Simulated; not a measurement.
# The gap of SiC (P6_3mc): a ladder of methods and an error budget, part 3 of 3

Wanted: the gap of SiC (P6_3mc) by functionals, hybrids and G0W0, carried to the basis limit, with what remains uncertain.

Density functionals, hybrids, G0W0, plane waves, PAW. Known limits of the many-body steps: not at the basis limit.

So far. Step 11 (G0W0@HSE06, 6×6×2 mesh, 246 empty bands, screening to …): Against the run with 6×6×2 mesh, 246 empty bands, screening to 120 eV on PBE, the gap moves by +0.39 eV, while the start moved by +0.92 eV. Step 12 (G0W0@PBE, 6×6×2 mesh, 246 empty bands, screening to 120 …): Against the run with 6×6×2 mesh, 246 empty bands, screening to 120 eV, the gap moves by −0.04 eV.

In doubt: masses and optical values from hybrid runs of this build are listed as unsure (step 11), which bears on the screening that GW takes from such a start.

### 13. G0W0@PBE, 6×6×2 mesh, 246 empty bands, screening to 120 eV, hard PAW files

Level of this step: G0W0 on PBE, plane waves, PAW.

Other atomic data (hard PAW) test the pseudisation: the cutoff goes from 420 to 820 eV, with the same valence electrons.

input.yaml

```yaml
crystal:
  lattice:
    - [3.0756941497, 0.0, 0.0]
    - [-1.5378470748, 2.6636292679, 0.0]
    - [0.0, 0.0, 10.07064648]
  atoms:
    - { symbol: Si, position: [0.66666667, 0.33333333, 0.93784198] }
    - { symbol: Si, position: [0.33333333, 0.66666667, 0.43784198] }
    - { symbol: Si, position: [0.0, 0.0, 0.68789438] }
    - { symbol: Si, position: [0.0, 0.0, 0.18789438] }
    - { symbol: C, position: [0.66666667, 0.33333333, 0.74980259] }
    - { symbol: C, position: [0.33333333, 0.66666667, 0.24980259] }
    - { symbol: C, position: [0.0, 0.0, 0.50046005] }
    - { symbol: C, position: [0.0, 0.0, 0.00046005] }
kpoints:
  mp_grid: { grid: [6, 6, 2] }
hamiltonian:
  xc: pbe
  pseudopotentials: { kind: paw, source: dft }
scf:
  occupations: { method: fixed }
gw:
  n_empty_bands: 246
  ecut_chi: 120
  qp_bands: [v2, c2]
  qp_kpoints: band_edges
  screening: { model: contour_deformation }
```

The run is started by

```
$ dft run input.yaml --threads 3 --pin off --max-ram 92160MiB --backend cuda --events-out ev --progress --plain --runs-dir out --devices 1 --max-vram 13GiB
```

Numbers of over 12 decimals in the logs are rounded to 6 here.

Log:

```text
GPUs: using 1 of 1 available (devices: 1).
[...]
GPU FFT provider: cuFFT
GPU libraries: cuBLAS 13.8.2, cuFFT 12.4.0, cuSOLVER 12.3.4
Crystal: 8 atoms, lattice volume = 82.504 Å³
Basis set: ecut = 820 eV, 4373 PW (Γ)
Bands: 24, of which v1, the nominal top of the filled ones, is band 16 counted from 1 (15 counted from 0)
Symmetry: 12 space group operations
[...]
k-points: 14 of 72
[...]
1    18     14.9317    -9.0110    -4.8262   -14.4451  0.8016    15.5425    15.5395  root
[...]
13    15      7.1612   -18.3197     2.7239   -14.9181  0.7777     6.4787     6.4835  root
    13    16      7.1612   -18.3197     2.7239   -14.9181  0.7777     6.4787     6.4835  root
    13    17     12.8578    -6.7423    -4.2902   -11.4209  0.8158    13.2471    13.2461  root
    13    18     12.8578    -6.7423    -4.2902   -11.4209  0.8158    13.2471    13.2461  root
[key lines of the parts left out:]
SCF converged after 9 iterations
Free energy (F): -3548.263219 eV
Fermi energy:    9.618575 eV
```

Run time: 19 s. Hardware: 1 × NVIDIA H100 80GB HBM3 (shared by 6 runs) with 3 threads of AMD EPYC 7R13 (Zen 3), shared host; peak memory 1.5 GiB.

This step gave:

| Item | Value |
| --- | --- |
| bands summed | 262 |
| RPA ε∞ on this mesh (eigenvalues) | 6.943, 7.024, 7.024 |
| plane waves in the screening matrix | 251 |
| G0W0 gap on the mesh | 3.017 eV |
| k of the valence top | 0, 0, 0 |
| k of the conduction bottom | 0, -0.5, 0 |
| starting gap on the mesh | 2.224 eV |
| least direct G0W0 gap on the computed points | 4.272 eV |

Against the run with 6×6×2 mesh, 246 empty bands, screening to 120 eV, the gap moves by +0.009 eV.

### 14. G0W0@LDA, 6×6×2 mesh, 246 empty bands, screening to 120 eV

This step: G0W0 on LDA, plane waves, PAW.

input.yaml: that of step 13 with these lines changed.

```diff
@@ -17,4 +17,3 @@
 hamiltonian:
-  xc: pbe
-  pseudopotentials: { kind: paw, source: dft }
+  xc: lda
 scf:
```

Log:

```text
GPUs: using 1 of 1 available (devices: 1).
[...]
GPU FFT provider: cuFFT
GPU libraries: cuBLAS 13.8.2, cuFFT 12.4.0, cuSOLVER 12.3.4
Crystal: 8 atoms, lattice volume = 82.504 Å³
Basis set: ecut = 420 eV, 1605 PW (Γ)
Bands: 24, of which v1, the nominal top of the filled ones, is band 16 counted from 1 (15 counted from 0)
Symmetry: 12 space group operations
[...]
k-points: 14 of 72
[...]
7    18     11.9307    -7.4983    -4.1938   -12.2503  0.8133    12.4909    12.4889  root *
[...]
13    15      6.8936   -18.3136     2.6755   -15.1359  0.7765     6.3888     6.3914  root
    13    16      6.8936   -18.3136     2.6755   -15.1359  0.7765     6.3888     6.3914  root
    13    17     12.5052    -6.8762    -4.3285   -11.7939  0.8151    13.0968    13.0944  root
    13    18     12.5052    -6.8762    -4.3285   -11.7939  0.8151    13.0968    13.0944  root
[key lines of the parts left out:]
SCF converged after 6 iterations
Free energy (F): -3408.773486 eV
Fermi energy:    9.354749 eV
```

The job ended after 19 s (1 × NVIDIA H100 80GB HBM3 (shared by 6 runs) with 3 threads; peak memory 1.3 GiB; 32 s of CPU time).

This step gave:

```yaml
bands_summed: 262
rpa_eps_infinity_on_this_mesh_eigenvalues: 7.054, 7.153, 7.153
plane_waves_in_the_screening_matrix: 251
g0w0_gap_on_the_mesh: 3.006 eV
k_of_the_valence_top: 0, 0, 0
k_of_the_conduction_bottom: 0, -0.5, 0
starting_gap_on_the_mesh: 2.174 eV
least_direct_g0w0_gap_on_the_computed_points: 4.230 eV
```

Against the run with 6×6×2 mesh, 246 empty bands, screening to 120 eV on HSE06, the gap moves by −0.39 eV, while the start moved by −0.97 eV.

### 15. The ladder

Times are wall times on 1 × NVIDIA H100 80GB HBM3 (shared by 6 runs) with 3 threads of AMD EPYC 7R13 (Zen 3), shared host. The host was busy with other work, so they are no guide to cost. G0W0 rows are gaps on the mesh, lowered by the amount that the mesh misses the start's edges, a rough step that assumes the same correction there.

```csv
level,gap (eV),least direct gap (eV),time
PBE,2.23,3.35,8.6 s
LDA,2.18,3.30,5.7 s
HSE06,3.14,4.38,18 s
PBE0,3.87,5.11,17 s
DDH-PBE0,3.14,4.33,45 s
G0W0@PBE (87 empty bands),2.76,-,12 s
G0W0@PBE (246 empty bands),3.01,-,31 s
G0W0@PBE (529 empty bands),3.14,-,61 s
G0W0@HSE06 (246 empty bands),3.40,-,51 s
"G0W0@PBE (246 empty bands, plasmon pole)",2.97,-,20 s
"G0W0@PBE (246 empty bands, hard PAW)",3.02,-,19 s
G0W0@LDA (246 empty bands),3.01,-,19 s
```

### 16. Adding up the best estimate

```
                                                                   term      eV  running total (eV)
                                             G0W0 on the mesh, top rung   3.136               3.136
to the limit, by a line in one over the bands through the two top rungs  +0.118               3.253
```

Changes that are not added in, each against a run with equal bands and cutoff:

```
                                 change      eV
                            start HSE06   +0.39
plasmon pole in place of full frequency   −0.04
                         hard PAW files   +0.01
                              start LDA  −0.002
```

### 17. Results

| Item | Value |
| --- | --- |
| PBE gap | 2.23 eV, indirect |
| HSE06 | 3.14 eV |
| PBE0 | 3.87 eV |
| DDH-PBE0 | 3.14 eV |
| G0W0, top rung on the mesh | 3.14 eV |
| best estimate, G0W0@PBE | 3.25 eV |
| GW settings of the top rung | 6×6×2 mesh, 529 empty bands, screening to 200 eV |
| known limits | one-shot GW, static lattice; one k mesh, untested |

In words: The best estimate for G0W0@PBE is 3.25 eV, indirect by PBE, against 2.23 eV at the start. The pair of rungs below gives a limit −0.08 eV away. Of the changes left open the largest, +0.39 eV, comes from starting at HSE06. Among the functionals DDH-PBE0 comes nearest: −0.11 eV from the estimate. HSE06 is about as near. That ranking leans on the start chosen for G0W0. The RPA ε∞ on the GW mesh averages 7.0 against 7.1 from perturbation theory, which takes a denser mesh of its own and holds the xc response as well. All runs took 5.7 min, 63 % of it in G0W0. Against experiment, by the best estimate: the gap of 3.25 eV lies −0.03 eV from the measured 3.285 eV (kind not stated, quoted 2018); the gap of 3.25 eV lies −0.01 eV from the measured 3.26 eV (kind not stated, quoted 2023); the gap of 3.25 eV lies +0.05 eV from the measured 3.2 eV (kind not stated, quoted 2020). The calculation has static nuclei and no excitons; a measured gap holds zero-point and thermal motion, which mostly lowers it.

[Paths, hosts, dates, memory and timing lines, banners, echoed tables and standing remarks are left out of the program output.]

[Logs are printed without paths, hosts, clocks, repeated set-up lines and the standing remarks that a program may print on its own settings, such as how far it seeks lower states.]

[Runs of the session that timed out or met a known fault of the program may be left out.]

[Cells called generated may have been cut or substituted from an entry of the Crystallography Open Database or the Materials Project.]

[Hosts, paths, dates, database ids (printed as entryN), source tags and the programs' standing remarks are cut or masked in the printed files.]
